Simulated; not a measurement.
## Magnetic state of VCl2O from several starts: cost of one run

PBEsol with U = 4.16 eV on V d; plane-wave spin-polarised DFT, collinear, default PAW files, self-consistent single point. The cell holds 8 atoms.

To compare like with like, the orbital state of the lowest run so far is carried over.

This order needs a doubled cell of 8 atoms.

The input, input.yaml:

```yaml
crystal:
  lattice:
    - [-1.7515300293, 6.5864091729, 1.8697850539]
    - [1.7515300293, -6.5864091729, 1.8697850539]
    - [3.5030600586, 13.1728183458, -3.7395701078]
  atoms:
    - { symbol: V, position: [0.93799675, 0.93799675, 0.0], spin: 2.0 }
    - { symbol: V, position: [0.93799675, 0.93799675, 0.5], spin: -2.0 }
    - { symbol: Cl, position: [0.86982775, 0.495453, 0.187187375] }
    - { symbol: Cl, position: [0.86982775, 0.495453, 0.687187375] }
    - { symbol: Cl, position: [0.12107825, 0.495453, 0.312812625] }
    - { symbol: Cl, position: [0.12107825, 0.495453, 0.812812625] }
    - { symbol: O, position: [0.486412, 0.486412, 0.0] }
    - { symbol: O, position: [0.486412, 0.486412, 0.5] }
magnetization:
  spin_polarized: true
kpoints:
  mp_grid: { grid: [10, 10, 5] }
hamiltonian:
  xc: pbesol
  hubbard:
    occupation_matrices:
      a0_more:
        matrix:
          - [0.3712, 0.0, 0.0, 0.0065, 0.0]
          - [0.0, 0.3252, 0.0, 0.0, 0.0]
          - [0.0, 0.0, 0.3129, 0.0, 0.0]
          - [0.0065, 0.0, 0.0, 0.993, 0.0]
          - [0.0, 0.0, 0.0, 0.0, 0.3047]
      a0_less:
        matrix:
          - [0.3068, 0.0, 0.0, -0.0067, 0.0]
          - [0.0, 0.1908, 0.0, 0.0, 0.0]
          - [0.0, 0.0, 0.1875, 0.0, 0.0]
          - [-0.0067, 0.0, 0.0, 0.0487, 0.0]
          - [0.0, 0.0, 0.0, 0.0, 0.2432]
    sites:
      - { site: 0, l: d, u_eff: 4.16, starting_ns: [{ spin: up, occupation_matrix: a0_more }, { spin: down, occupation_matrix: a0_less }] }
      - { site: 1, l: d, u_eff: 4.16, starting_ns: [{ spin: up, occupation_matrix: a0_less }, { spin: down, occupation_matrix: a0_more }] }
scf:
  occupations: { method: fermi_dirac, width: 0.02 }
  lower_state_search: "off"
checkpoint:
  write: ground.run
  compress: false
  write_wavefunctions: false
  write_every: 100000
```

Run with:

```bash
> dft run input.yaml --threads 2 --pin off --max-ram 5120MiB --backend cpu --events-out ev --progress --plain --runs-dir out
```

The cutoff in use is 420 eV. For reference, a run of the same kind (4 atoms, 171 k-points, 22 bands, 1,693 plane waves and two spins; 17 SCF cycles) took 67 s and 0.81 GiB on the same hardware.

**Question.** How long does this run take on 2 threads of Arm Neoverse V1, shared host, and how much memory does it need?

A cutoff of 420 eV is a sphere of radius 10.5 Å⁻¹, so a cell of 173 Å³ holds about V·G³/6π² = 3,372 plane waves. Symmetry cuts the 10×10×5 mesh from 500 to 141 points. The run has 141 k-points, 43 bands, 3,379 plane waves and two spins. Taking the work of a cycle as k-points × spins × bands × plane waves, that is 3.2 times the reference, or 3.6 min at the reference's 17 cycles. The run needed 16 SCF cycles, which makes it about 3.4 min. One copy of the wavefunctions takes 0.61 GiB at 16 bytes a coefficient, against 0.19 GiB in the reference; grids, projectors and work arrays come on top. Measured: about 95 s, with a peak of 1.6 GiB. The run was quicker than this simple count says.

[Logs and program files are shortened in this print: banners, set-up blocks, solver, clock and traceback lines can be left out without a mark of their own.]

[Logs are printed without paths, hosts, clocks, repeated set-up lines and the standing remarks that a program may print on its own settings, such as how far it seeks lower states.]

[Hosts, paths, dates, database ids (printed as entryN), source tags and the programs' standing remarks are cut or masked in the printed files.]

[Where a cell is said to come from a database of computed structures, the database is the Materials Project.]
